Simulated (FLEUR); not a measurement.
# EuO: exchange couplings by hand from total energies

Can a spin model with one coupling foretell the energy of a further order of EuO?

Program: FLEUR MaX-R8.1. Level of theory: LDA (VWN) with U = 6.7 eV, J = 0.7 eV on Eu f; all-electron FLAPW, Dirac cores, scalar-relativistic bands. Results are calculated unless marked as measured.

Experimental background.

“Measurements of thermodynamic and transport properties of EuC2: a low-temperature analogue of EuO” (2011, arxiv:1103.0980) quotes from earlier work for EuO (bulk crystal): ordering temperature (Curie temperature, quoted) 69 K [literature value quoted in passing, without reference or sample details].

## Step 1: The starting structure

It takes space group Fm-3m (No. 225, cubic). Conventional cell: a = 5.144 Å, b = 5.144 Å, c = 5.144 Å, α = 90.00°, β = 90.00°, γ = 90.00°. Nearest to Eu lie 6 O at 2.57 Å. O has 6 Eu at 2.57 Å nearest. Farther neighbours and most contacts between anions are not listed.

## Step 2: The parallel order

All energies count from this run. The U counters the self-interaction that shrinks the moments of a localised shell.

The file n_mmp_mat seeds the f occupations with whole cubic orbitals by Hund's first rule, so that the U acts from the first pass. inpgen writes inp.xml from crystal.txt; cutoffs, mixing, functional, smearing and local orbitals are then set in the file. The k list default-1 (kpts.xml, not shown) is a Γ-centred 8×8×8 mesh; where the ranks do not divide the number of points, some are split in two of half the weight.

inp.xml reads:

```
<?xml version="1.0" encoding="UTF-8" standalone="no"?>
<fleurInput fleurInputVersion="0.39">
   <comment>
      EuO
   </comment>
   <calculationSetup>
      <cutoffs Kmax="3.6" Gmax="10.8" GmaxXC="10.8" numbands="0"/>
      <scfLoop itmax="130" minDistance="0.0001" maxIterBroyd="15" imix="Anderson" alpha="0.05" precondParam="0.0" spinf="2.0" sdNocoIR="T"/>
      <coreElectrons ctail="T" frcor="F" kcrel="0" coretail_lmax="0"/>
      <xcFunctional name="vwn" relativisticCorrections="F"/>
      <magnetism jspins="2"/>
      <soc l_soc="F" theta="0.0" phi="0.0" spav="F"/>
      <expertModes spex="0" secvar="F"/>
      <geometryOptimization l_f="F" forcealpha="1.0" forcemix="BFGS" epsdisp="0.00001" epsforce="0.00001"/>
      <ldaU l_linMix="F" mixParam="0.05" spinf="1.0"/>
   </calculationSetup>
   <cell>
      <bzIntegration valenceElectrons="23.0" mode="hist" fermiSmearingEnergy="0.00110248">
         <kPointListSelection listName="default-1"/>
         <xi:include xmlns:xi="http://www.w3.org/2001/XInclude" href="kpts.xml"> </xi:include>
      </bzIntegration>
      <xi:include xmlns:xi="http://www.w3.org/2001/XInclude" href="sym.xml"> </xi:include>
      <bulkLattice scale="1.0">
         <bravaisMatrix>
            <row-1>    0.0000000000000000     4.8602811061649698     4.8602811061649698</row-1>
            <row-2>    4.8602811061649698     0.0000000000000000     4.8602811061649698</row-2>
            <row-3>    4.8602811061649698     4.8602811061649698     0.0000000000000000</row-3>
         </bravaisMatrix>
      </bulkLattice>
   </cell>
   <atomSpecies>
      <species name="Europium (7.000" element="Eu" atomicNumber="63">
         <mtSphere radius="2.8" gridPoints="925" logIncrement="0.014"/>
         <atomicCutoffs lmax="10" lnonsphr="8"/>
         <electronConfig flipSpins="F">
            <coreConfig>(1s1/2) (2s1/2) (2p1/2) (2p3/2) (3s1/2) (3p1/2) (3p3/2) (4s1/2) (3d3/2) (3d5/2) (4p1/2) (4p3/2) (4d3/2) (4d5/2)</coreConfig>
            <valenceConfig>(5s1/2) (5p1/2) (5p3/2) (6s1/2) (4f5/2) (4f7/2)</valenceConfig>
            <stateOccupation state="(4f5/2)" spinUp="3.0" spinDown="0.0"/>
            <stateOccupation state="(4f7/2)" spinUp="4.0" spinDown="0.0"/>
         </electronConfig>
         <energyParameters s="6" p="6" d="5" f="4"/>
         <ldaU l="3" U="6.7" J="0.7" l_amf="F"/>
         <lo type="SCLO" l="0" n="5" eDeriv="0"/>
         <lo type="SCLO" l="1" n="5" eDeriv="0"/>
      </species>
      <species name="Oxygen (O)" element="O" atomicNumber="8">
         <mtSphere radius="1.71" gridPoints="565" logIncrement="0.019"/>
         <atomicCutoffs lmax="6" lnonsphr="4"/>
         <electronConfig flipSpins="F">
            <coreConfig>(1s1/2)</coreConfig>
            <valenceConfig>(2s1/2) (2p1/2) (2p3/2)</valenceConfig>
            <stateOccupation state="(2p1/2)" spinUp="0.666667" spinDown="0.666667"/>
            <stateOccupation state="(2p3/2)" spinUp="1.333333" spinDown="1.333333"/>
         </electronConfig>
         <energyParameters s="2" p="2" d="3" f="4"/>
      </species>
   </atomSpecies>
   <atomGroups>
      <atomGroup species="Europium (7.000">
         <relPos label="                   1">.0000000000 .0000000000 .0000000000</relPos>
         <force calculate="T" relaxXYZ="TTT"/>
      </atomGroup>
      <atomGroup species="Oxygen (O)">
         <relPos label="                   2">1.000/2.000 1.000/2.000 1.000/2.000</relPos>
         <force calculate="T" relaxXYZ="TTT"/>
      </atomGroup>
   </atomGroups>
   <output dos="F" band="F" slice="F">
      <bandDOS minEnergy="-.5*Htr" maxEnergy="0.5*Htr" sigma="0.015" storeEVData="T"/>
      <plotting iplot="0" polar="F">
         <plot TwoD="T" vec1="  1.0  0.0  0.0" vec2="  0.0  1.0  0.0" vec3="  0.0  0.0  1.0" zero="  0.0  0.0  0.0" file="plot"/>
      </plotting>
      <moessbauerParams electricFieldGradient="F" isomerShift="F" coreHyperfine="F" valenceHyperfine="F"/>
   </output>
</fleurInput>
```

crystal.txt reads:

```
EuO
&input film=F cartesian=F /
0.00000000000  2.57195000000  2.57195000000
2.57195000000  0.00000000000  2.57195000000
2.57195000000  2.57195000000  0.00000000000
1.8897261246
1.0 1.0 1.0

2
63 0.00000000000  0.00000000000  0.00000000000 : 7.000
8 0.50000000000  0.50000000000  0.50000000000

&kpt div1=8 div2=8 div3=8 gamma=T /
```

The run is started by

```bash
> OMP_NUM_THREADS=1 inpgen -f crystal.txt > inpgen.log  # inp.xml is then edited as shown
> OMP_NUM_THREADS=1 mpirun -n 4 fleur_MPI > fleur.log
```

Output:

```text
Welcome to FLEUR        (www.flapw.de)
      MaX-Release 8.1          (www.max-centre.eu)

 ========== k-point set info ==========
 Selected k-point list: default-1
 k-point list type: mesh
 0 x 0 x 0
 Number of k points: 32

 [... set-up left out ...]
 Iteration:     1   Distance:      19.63750417 me/bohr^3
 Iteration:     2   Distance:      16.04274901 me/bohr^3
 Iteration:     3   Distance:       6.24914491 me/bohr^3
 Iteration:     4   Distance:       5.76367249 me/bohr^3
 Iteration:     5   Distance:       3.44002736 me/bohr^3
[...]
[... left out ...]
            <freeEnergy value="-10920.0447467111"/>
            <extrapolationTo0K value="-10920.0447451634"/>
         </totalEnergy>
         [... left out ...]
         <ldaUDensityMatrixConvergence>
            <distance spin="1" distance="0.000001"/>
            <distance spin="2" distance="0.000000"/>
         </ldaUDensityMatrixConvergence>
         <densityConvergence units="me/bohr^3">
            <chargeDensity spin="1" distance="0.0000247504"/>
            <chargeDensity spin="2" distance="0.0000285869"/>
            <overallChargeDensity distance="0.0000419251"/>
            <spinDensity distance="0.0000331945"/>
         </densityConvergence>
      </iteration>
```

It took 8.8 s on 4 MPI ranks of Arm Neoverse V1, shared host; peak memory 0.2 GiB; 35 s of CPU time.

Spin moment in the muffin-tin sphere by atom:

| atom | spin moment in the muffin-tin sphere (μB) |
| --- | --- |
| Eu1 | 6.94 |
| O2 | -0.09 |

This step gave:

```
free energy                                                       : -297149.5554 eV
program's band gap on this mesh (in a metal only a level spacing) : 0.1788 eV
magnetization                                                     : 7 μB
final state                                                       : ferromagnetic, with opposed induced moments
```

After 18 cycles the largest moment stands at 6.94 μB.

## Step 3: The orders used for the fit

The other orders were run with the same settings, on meshes that hold the same points. Free energies are divided by the number of Eu atoms; q is in fractions of the reciprocal vectors of the first run's cell.

| order | atoms | mesh | free energy (eV) | eV per Eu | largest moment (μB) |
| --- | --- | --- | --- | --- | --- |
| F + | 2 | 8×8×8 | -297149.5554 | -297149.5554 | 6.94 |
| AF q=(0,1/2,1/2) +- | 4 | 8×4×8 | -594299.0668 | -297149.5334 | 6.91 |

## Step 4: Counting neighbours

With E = −Σ J e_i·e_j over ordered pairs of unit vectors, turning a neighbour from parallel to opposed costs 2J a Eu atom. So an order lies 2 Σ n J over the parallel one, n being the opposed neighbours in each shell.

| shell | distance (Å) | neighbours | opposed in AF q=(0,1/2,1/2) +- | opposed in AF q=(0,0,1/2) +- |
| --- | --- | --- | --- | --- |
| J1 | 3.64 | 12 | 8 | 6 |
| J2 | 5.14 | 6 | 0 | 6 |

Only J1 is kept.

## Step 5: Solving

```
2 × 8 × J1 = +22.0 meV    (AF q=(0,1/2,1/2) +-)
J1 = +1.38 meV
```

## Step 6: The test

The couplings now give the orders that were left out:

```
2 × 6 × (+1.38) = +16.6 meV    (AF q=(0,0,1/2) +-)
```

The runs themselves:

| order | atoms | mesh | free energy (eV) | eV per Eu | largest moment (μB) | over the parallel order (meV) | foretold (meV) |
| --- | --- | --- | --- | --- | --- | --- | --- |
| AF q=(0,0,1/2) +- | 4 | 8×8×4 | -594299.0731 | -297149.5366 | 6.92 | +18.9 | +16.6 |

## Step 7: One more shell

One try is to add the next shell, though changing moments can also cause the miss. Both differences then fix both couplings, and no order is left for a test.

```
2 × 8 × J1 = +22.0 meV    (AF q=(0,1/2,1/2) +-)
2 × 6 × J1 + 2 × 6 × J2 = +18.9 meV    (AF q=(0,0,1/2) +-)
J1 = +1.38 meV
J2 = +0.20 meV
```

## Step 8: Mean-field temperature

```
gain of F + over disorder = (12 − 2 × 0) × (+1.38) + (6 − 2 × 0) × (+0.20) = 17.8 meV
T = 2 × 17.8 / (3 × 0.08617) = 137 K
```

## Step 9: Results

```yaml
effective_coupling_of_the_reversed_pairs_counted_on_j1_eu_eu_at_3p64_a: 1.38 meV
largest_miss_on_the_orders_left_out: 2.3 meV
j1_with_two_shells: 1.38 meV
j2_with_two_shells: 0.2 meV
mean_field_ordering_temperature: 137 K
```

What this shows: The model misses the order left out by 2.3 meV, 11 % of the largest distance from the parallel order, so it holds only roughly. With the next shell added the couplings are J1 = +1.38 and J2 = +0.20 meV, untested. The largest moments of the orders differ by 0.46 % of the greatest. One difference fixes one number: it sums all reversed shells and need not be the coupling of the nearest one, even in sign. Mean field overstates the temperature of the model, and classical spins understate it for small quantum spins, by up to the factor (S+1)/S. The f shell is half filled, so the spin-only picture is fair.

Comparison with the measured values:

```
                             quantity  measured  LDA (VWN) with U = 6.7 eV, J = 0.7 eV on Eu f
ordering temperature (mean field) (K)        69                                  137 (+99.1 %)
```

Measured values from arxiv:1103.0980 (2011).

**Verdict.** The ordering temperature is off by +99.1 %: a clear miss. No cell relaxation is part of this session.

[Logs and program files are shortened in this print: banners, set-up blocks, solver, clock and traceback lines can be left out without a mark of their own.]

[Logs are printed without paths, hosts, clocks, repeated set-up lines and the standing remarks that a program may print on its own settings, such as how far it seeks lower states.]

[Hosts, paths, dates, database ids (printed as entryN), source tags and the programs' standing remarks are cut or masked in the printed files.]

[Where a cell is said to come from a database of computed structures, the database is the Materials Project.]
